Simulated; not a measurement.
# Where H_i (bond centre, by S) puts its levels in the gap of MgS (F-43m)

Aim: at which Fermi levels does H_i (bond centre, by S) in MgS (F-43m) change its charge? The model is a cell of 54 host atoms with 1 H put in.

Main program and level: unnamed code; place-levels on r2SCAN runs: charge-transition levels and formation energies with image-charge correction and potential alignment at the atomic sites; PAW set soft_1.

## Step 1: The starting structure

The cell holds 55 atoms: 27 Mg, 27 S and 1 H. Its edges and angles: a = 12.014 Å, b = 12.014 Å, c = 12.014 Å, α = 60.0°, β = 60.0°, γ = 60.0°. It derives from MgS (space group F-43m). Nearest the centre at fractional (0.375, 0.375, 0.542): H55 at 0.00 Å, Mg29 at 1.23 Å, S28 at 1.23 Å, S30 at 3.09 Å, S24 at 3.09 Å, S12 at 3.09 Å, Mg33 at 3.09 Å, Mg45 at 3.09 Å.

The host's dielectric constants go in as inputs: 4.14 for the electrons alone, 6.73 with the ions, computed on the host (DFPT, PBEsol, on the r2SCAN cell), and a cell off the functional's own equilibrium shifts the ionic part.

The cell's shortest repeat is 12.0 Å.

## Step 2: The runs of each charge state

Levels follow from differences of total energies between charge states, each relaxed by itself.

Random displacements of about 0.05 Å break the site symmetry at the start, so that the relaxation can reach a distorted minimum if there is one. Forces are taken at one point at (¼, ¼, ¼). The cell holds 1 electron more than the neutral one, with a uniform background that keeps it neutral on the whole.

The sampling was tested on the host first: at the k-points planned (1x1x1 shifted 0.25 0.25 0.25) its energy lies 0.020 eV an atom from the dense-mesh value, under the bound of 0.02 eV set for this test; that bounds the host's error, not the defect's.

One of the inputs; charge, spin and start change from state to state.

The input, qm1.relax/input.yaml:

```yaml
crystal:
  lattice:
    - [0.0, 8.49516063, 8.49516063]
    - [8.49516063, 0.0, 8.49516063]
    - [8.49516063, 8.49516063, 0.0]
  atoms:
    - { symbol: Mg, position: [0.0, 0.0, 0.0] }
    - { symbol: S, position: [0.08333333, 0.08333333, 0.08333333] }
[... 8 atom lines left out ...]
    - { symbol: Mg, position: [0.0, 0.33333333, 0.66666667] }
    - { symbol: S, position: [0.08333333, 0.41666667, 0.75] }
[... 3 atom lines left out ...]
    - { symbol: S, position: [0.08333333, 0.75, 0.41666667] }
    - { symbol: Mg, position: [0.0, 0.66666667, 0.66666667] }
[... 4 atom lines left out ...]
    - { symbol: S, position: [0.41666667, 0.08333333, 0.41666667] }
    - { symbol: Mg, position: [0.33333333, 0.0, 0.66666667] }
    - { symbol: S, position: [0.41666667, 0.08333333, 0.75] }
[... 2 atom lines left out ...]
    - { symbol: Mg, position: [0.33333333, 0.33333333, 0.33333333] }
    - { symbol: S, position: [0.41666667, 0.41666667, 0.41666667] }
    - { symbol: Mg, position: [0.33333333, 0.33333333, 0.66666667] }
    - { symbol: S, position: [0.41666667, 0.41666667, 0.75] }
[... 2 atom lines left out ...]
    - { symbol: Mg, position: [0.33333333, 0.66666667, 0.33333333] }
    - { symbol: S, position: [0.41666667, 0.75, 0.41666667] }
    - { symbol: Mg, position: [0.33333333, 0.66666667, 0.66666667] }
[... 4 atom lines left out ...]
    - { symbol: S, position: [0.75, 0.08333333, 0.41666667] }
    - { symbol: Mg, position: [0.66666667, 0.0, 0.66666667] }
[... 3 atom lines left out ...]
    - { symbol: Mg, position: [0.66666667, 0.33333333, 0.33333333] }
    - { symbol: S, position: [0.75, 0.41666667, 0.41666667] }
    - { symbol: Mg, position: [0.66666667, 0.33333333, 0.66666667] }
[... 7 atom lines left out ...]
    - { symbol: H, position: [0.375, 0.375, 0.541667] }
  host:
    repeats: [3, 3, 3]
    atoms:
      - { symbol: Mg, position: [0.0, 0.0, 0.0] }
      - { symbol: S, position: [0.25, 0.25, 0.25] }
total_charge: -1
basis:
  ecutwfc: 500
  xc_grid: 2
hamiltonian:
  xc: r2scan
  pseudopotentials: { kind: paw, paw: { folder: soft_1 } }
kpoints:
  mp_grid: { grid: [1, 1, 1], shift: [0.25, 0.25, 0.25] }
scf:
  occupations: { method: fixed }
  max_iter: 60
output:
  forces: true
  charged_corrections:
    epsilon: 4.14
    static_epsilon: 6.73
    defect_position: [0.375, 0.375, 0.541667]
relax:
  f_tol: 0.02
  max_steps: 80
  random_displacement: { amplitude: 0.05, seed: 7705 }
checkpoint:
  write: "../qm1.relax.run"
  compress: false
  write_wavefunctions: true
  write_every: 100000
```

Run with:

```bash
> dft run input.yaml --threads 8 --pin off --max-ram 15073MiB --backend cpu --events-out ev --progress --plain --runs-dir out
```

Defect states can disperse in a cell of this size, so the energy is taken again at a 2×2×2 shifted mesh, on the relaxed structure.

The run of this state that the levels use, under r2SCAN:

The input, qm1.point/input.yaml:

```yaml
crystal:
  checkpoint: "../qm1.relax.run"
  host: checkpoint
total_charge: -1
basis:
  ecutwfc: 500
  xc_grid: 2
hamiltonian:
  xc: r2scan
  pseudopotentials: { kind: paw, paw: { folder: soft_1 } }
kpoints:
  mp_grid: { grid: [2, 2, 2], shift: [0.5, 0.5, 0.5] }
scf:
  occupations: { method: fermi_dirac, width: 0.01 }
  max_iter: 60
output:
  forces: true
  eigenvalues: true
  charged_corrections:
    epsilon: 4.14
    static_epsilon: 6.73
    defect_position: [0.375, 0.375, 0.541667]
  eigenstates: { localisation: true }
  populations: true
  band_densities: [{ bands: [v1, v1] }, { bands: [c1, c1] }]
  write_density: true
  write_potential: true
  volumetric_format: npy
checkpoint:
  read: "../qm1.relax.run"
  write: "../qm1.point.run"
  compress: false
  write_wavefunctions: false
  write_every: 100000
```

Relaxations under r2SCAN at one point at (¼, ¼, ¼); times on 8 threads of Intel Xeon Platinum 8375C at 2.90GHz (Ice Lake), shared host:

| charge | moment (μB) | occupations | outcome | steps | largest displacement against the far atoms (Å) | time |
| --- | --- | --- | --- | --- | --- | --- |
| −1 | 0 | fixed | converged | 21 | 2.35 | 3.5 min |
| 0 | 1 | fixed | converged | 23 | 2.34 | 9.8 min |
| +1 | 0 | fixed | converged | 9 | 0.81 | 99 s |

Single points under r2SCAN at a 2×2×2 shifted mesh; times on 8 threads of Intel Xeon Platinum 8375C at 2.90GHz (Ice Lake), shared host:

| charge | moment (μB) | occupations | outcome | time |
| --- | --- | --- | --- | --- |
| −1 | 0 | fermi-dirac | converged | 65 s |
| 0 | 1 | fermi-dirac | converged | 3 min |
| +1 | 0 | fermi-dirac | converged | 62 s |

Distances (Å) from H55 to the nearest atoms after relaxation with r2SCAN:

| charge | moment (μB) | 1. | 2. | 3. | 4. | 5. | 6. |
| --- | --- | --- | --- | --- | --- | --- | --- |
| −1 | 0 | Mg 2.13 | Mg 2.14 | Mg 2.15 | Mg 2.15 | S 2.95 | S 2.95 |
| 0 | 1 | Mg 2.42 | Mg 2.42 | Mg 2.43 | Mg 2.43 | S 2.85 | S 2.86 |
| +1 | 0 | S 1.35 | Mg 2.26 | S 2.77 | Mg 2.90 | Mg 2.90 | S 3.51 |

## Step 3: Levels against the band edges, r2SCAN

A charged cell interacts with its images and the background, and its potential has another zero than the host's. place-levels removes the first by a point-charge model, screened by the static dielectric constant since the ions have relaxed around the charge, and the second by comparing potentials at atoms far from the defect.

The host is a run of the defect-free crystal in the same cutoffs, grids and k-points, so that basis and sampling errors cancel in part in the differences. The host is run in a cell of 2 atoms on a matching mesh. Its band edges are searched through the zone by a band path, so the gap is smaller than, or equal to, that on the mesh. Chemical potentials are energies per atom of H (H2 molecule), run with the same functional and cutoff.

The input, levels.point.yaml:

```yaml
host:
  run: host.point.run
states: [qm1.point.run, q0_M1.point.run, qp1.point.run]
geometry_from:
  qm1.point.run: qm1.relax.run
  q0_M1.point.run: q0_M1.relax.run
  qp1.point.run: qp1.relax.run
  host.point.run: host.relax.run
chemical_potentials:
  H:
    energy: -15.945394
    dataset: "<sha256 of the dataset>"
epsilon: 4.14
static_epsilon: 6.73
vertical:
  - { from: qm1.point.run, to: qm1.point_neutral.run }
  - { from: qp1.point.run, to: qp1.point_neutral.run }
```

Run with:

```bash
> dft place-levels levels.point.yaml -- --threads 8 --pin off --max-ram 15073MiB
```

Numbers of over 12 decimals in the logs are rounded to 6 here.

The log of the run:

```text
[... repeated set-up lines and file paths are left out, and long positions are rounded to six places ...]
(+1/0) 2.564 eV above the valence edge, 1.579 eV under the conduction edge; not on the lower envelope
(0/-1) 1.525 eV above the valence edge, 2.618 eV under the conduction edge; not on the lower envelope
(+1/-1) 2.044 eV above the valence edge, 2.098 eV under the conduction edge: charges between them are lowest nowhere
formation energy of charge +1: -0.424 eV with the Fermi level at the valence edge
formation energy of charge 0: +2.139 eV with the Fermi level at the valence edge
formation energy of charge -1: +3.664 eV with the Fermi level at the valence edge
vertical -1 to 0: no energy, since no alignment is typed
  the change from vertical[0].from (qm1.point.run) to vertical[0].to (qm1.point_neutral.run): by its potential at epsilon 4.14 it stands at 0.260 0.260 0.590, with an rms radius of about 2.5 Å (1.5 1.5 1.5 Å across the planes of the cell's vectors); [...]
vertical +1 to 0: no energy, since no alignment is typed
  the change from vertical[1].from (qp1.point.run) to vertical[1].to (qp1.point_neutral.run): by its potential at epsilon 4.14 it stands at 0.362 0.363 0.706, with an rms radius of about 5.2 Å (2.5 2.5 3.8 Å across the planes of the cell's vectors); [...]
  edges by r2scan, gap 4.143 eV; the host is sampled to repeats of 24.03 Å
  the defect's cells are sampled to repeats of 24.03 Å, like sampling
  charge +1: -76577.8687 eV with its correction of +0.315 eV, at epsilon 6.73, aligned at sites: +0.0260 eV, mean over 16 atomic sites at or beyond 6.01 Å from the defect at [0.3750, 0.3750, 0.5417], with +0.000000 for the charge's moments and without [...]
  charge 0: +0.000 eV for its dipole among its images, +0.000 omitted
  charge -1: -76568.1574 eV with its correction of +0.223 eV, at epsilon 6.73, aligned at sites: +0.0654 eV, mean over 16 atomic sites at or beyond 6.01 Å from the defect at [0.3750, 0.3750, 0.5417], with +0.000000 for the charge's moments and without [...]
  of states[2] (qp1.point.run): it parts from the run at its places by a charge that spreads by about 3.8 Å along one vector (1.7 Å or more is wide), by its potential at epsilon 4.14, taken for that of held ions (one typed too small widens it), where the cell [...]
  of states[1] (q0_M1.point.run): stability_check_not_made
  of vertical[0].to (qm1.point_neutral.run): stability_check_not_made
  of vertical[1].from (qp1.point.run): it parts from the run at its places by a charge that spreads by about 3.8 Å along one vector (1.7 Å or more is wide), by its potential at epsilon 4.14, taken for that of held ions (one typed too small widens it), where [...]
  of vertical[1].to (qp1.point_neutral.run): its moments are held at its close (magnetization.spin_locking), by a field of 0.011 eV a Bohr magneton, and its energy and levels are of the state that this holds: a run that lets them go can end lower; [...]
```

Wall time 0.34 s (8 threads of Intel Xeon Platinum 8375C at 2.90GHz (Ice Lake), shared host).

Levels between the charges placed, in eV above the valence top:

|  | gap (eV) | (+1/0) | (0/−1) |
| --- | --- | --- | --- |
| r2SCAN | 4.14 | 2.56 | 1.52 |

Corrections by state:

| charge | moment (μB) | image terms and alignment (eV) | band filling (eV) | ε used | over the lowest of its charge, as the program ranks them, band filling apart (eV) |
| --- | --- | --- | --- | --- | --- |
| +1 | 0.0 | 0.315 | - | 6.73 | 0.000 |
| 0 | 1.0 | 0.000 | - | - | 0.000 |
| −1 | 0.0 | 0.223 | - | 6.73 | 0.000 |

The charged structures listed were also run neutral, and place-levels reads from each pair, by the potential or the spins, how wide the charge is by which they differ; that can be the carrier of either run.

| charge | rms radius (Å) | spread where it is widest against the cell (Å) | wide from (Å) | reading |
| --- | --- | --- | --- | --- |
| +1 | 5.2 | 3.81 | 1.70 | wide |
| −1 | 2.5 | 1.47 | 1.70 | narrow |

The neutral runs of these pairs need not share the spin of the lowest neutral state, and very wide values only mean spread over the cell.

From the program's caveats on the states, each cut to its opening words:

- charge +1: it parts from the run at its places by a charge that spreads by about 3.8 Å along one vector (1.7 Å or more is wide), by its potential at epsilon 4.14, taken [...]
- charge 0 (1 μB): flagged: stability check not made

The host's formation energy from the elements is -1.647 eV per atom; it sets how far the chemical potentials can move.

Limit set by the element alone; other compounds of these elements are not counted. Chemical potentials from the elements' reference states: Mg 0.00 eV, S -3.29 eV, H 0.00 eV. Formation energies (Mg-rich), with the Fermi level at the valence top and at the conduction bottom (gap 4.14 eV):

| charge | at valence top (eV) | at conduction bottom (eV) | correction included (eV) |
| --- | --- | --- | --- |
| +1 | -0.42 | 3.72 | 0.31 |
| 0 | 2.14 | 2.14 | 0.00 |
| −1 | 3.66 | -0.48 | 0.22 |

(Fermi level (eV), lowest formation energy (eV)): (0.00, -0.42), (0.38, -0.05), (0.75, 0.33), (1.13, 0.70), (1.51, 1.08), (1.88, 1.46), (2.26, 1.40), (2.64, 1.03), (3.01, 0.65), (3.39, 0.27), (3.77, -0.10), (4.14, -0.48)

Limit set by the element alone; other compounds of these elements are not counted. Chemical potentials from the elements' reference states: S 0.00 eV, Mg -3.29 eV, H 0.00 eV. Formation energy by charge state (S-rich; gap 4.14 eV):

| charge | at valence top (eV) | at conduction bottom (eV) | correction included (eV) |
| --- | --- | --- | --- |
| +1 | -0.42 | 3.72 | 0.31 |
| 0 | 2.14 | 2.14 | 0.00 |
| −1 | 3.66 | -0.48 | 0.22 |

Fermi level (eV), lowest formation energy (eV) and a bar from the least value:
```
     0.00      -0.42 #
     0.38      -0.05 #######
     0.75       0.33 #############
     1.13       0.70 ##################
     1.51       1.08 ########################
     1.88       1.46 ##############################
     2.26       1.40 #############################
     2.64       1.03 #######################
     3.01       0.65 #################
     3.39       0.27 ############
     3.77      -0.10 ######
     4.14      -0.48
```

## Step 4: The same at the relaxations' own k-points

The relaxations' own energies give the levels at their sampling, for comparison.

The input, levels.relax_mesh.yaml:

```yaml
host:
  run: host.relax.run
states: [qm1.relax.run, q0_M1.relax.run, qp1.relax.run]
chemical_potentials:
  H:
    energy: -15.945394
    dataset: "<sha256 of the dataset>"
```

Run with:

```bash
> dft place-levels levels.relax_mesh.yaml -- --threads 8 --pin off --max-ram 15073MiB
```

The log of the run:

```text
[...]
formation energy of charge +1: -0.423 eV with the Fermi level at the valence edge
formation energy of charge 0: +2.140 eV with the Fermi level at the valence edge
formation energy of charge -1: +3.603 eV with the Fermi level at the valence edge
  edges by r2scan, gap 4.131 eV; the host is sampled to repeats of 12.01 Å
[... the lines on each state left out ...]
```

Run time: 0.11 s. Hardware: 8 threads.

Levels between neighbouring charges, in eV above the valence top:

|  | gap (eV) | (+1/0) | (0/−1) |
| --- | --- | --- | --- |
| one point at (¼, ¼, ¼) | 4.13 | 2.56 | 1.46 |
| a 2×2×2 shifted mesh | 4.14 | 2.56 | 1.52 |

Going from one point at (¼, ¼, ¼) to a 2×2×2 shifted mesh moves the levels that carry no band-filling term by up to 0.06 eV and formation energies against the elements by up to 0.06 eV.

## Step 5: What came out

| Property | Result |
| --- | --- |
| gap of the host | 4.14 eV (r2SCAN) |
| level (plus 1/0) | 2.56 eV above the valence top, not a change between lowest states |
| level (0/minus 1) | 1.52 eV above the valence top, not a change between lowest states |
| level (plus 1/minus 1) | 2.04 eV above the valence top |
| lowest of the charges placed, just above the valence top (0.02 eV) | +1 |
| lowest of the charges placed, just below the conduction bottom (0.02 eV) | −1 |
| lowest formation energy at mid-gap of the charges run, Mg-rich | 1.59 eV |
| lowest formation energy at mid-gap of the charges run, S-rich | 1.59 eV |

In words: Of the charges placed (−1, 0 and +1), the lowest changes at 2.04 eV (+1/−1) above the valence top, in a gap of 4.14 eV. (+1/−1) passes over charge 0, which lies 0.52 eV above the two there; a lower structure or spin state of it, if missed, would change that. Charges above +1 and below −1 were not placed, so these runs say nothing of levels that involve them. States placed: +1 at 0 μB; 0 at 1 μB; −1 at 0 μB. Other spin states or structures, where not listed, weren't placed. At charge −1, 0 and +1 the atom put in ends up to 2.3 Å from its starting place, so the name tells the start alone and the levels can join different sites. H is taken at its element; compounds, which aren't counted here, bound the chemical potentials and would shift these formation energies. Going from one point at (¼, ¼, ¼) to a 2×2×2 shifted mesh moves the levels that carry no band-filling term by up to 0.06 eV and formation energies against the elements by up to 0.06 eV. What this leaves open: r2SCAN makes the gap too small and tends to spread out bound carriers.

[Logs are printed without paths, hosts, clocks, repeated set-up lines and the standing remarks that a program may print on its own settings, such as how far it seeks lower states.]

[Hosts, paths, dates, database ids (printed as entryN), source tags and the programs' standing remarks are cut or masked in the printed files.]

[Where a table of states has a column of steps, it counts the stored structures, which are thinned; the runs took as many ionic steps or more.]

[A defect's name tells the site on which it was built; relaxed atoms can leave that site.]

[For some hosts the program warned that the k-mesh of the response run may be too coarse for force constants and the static dielectric constant; such warnings are not shown here.]
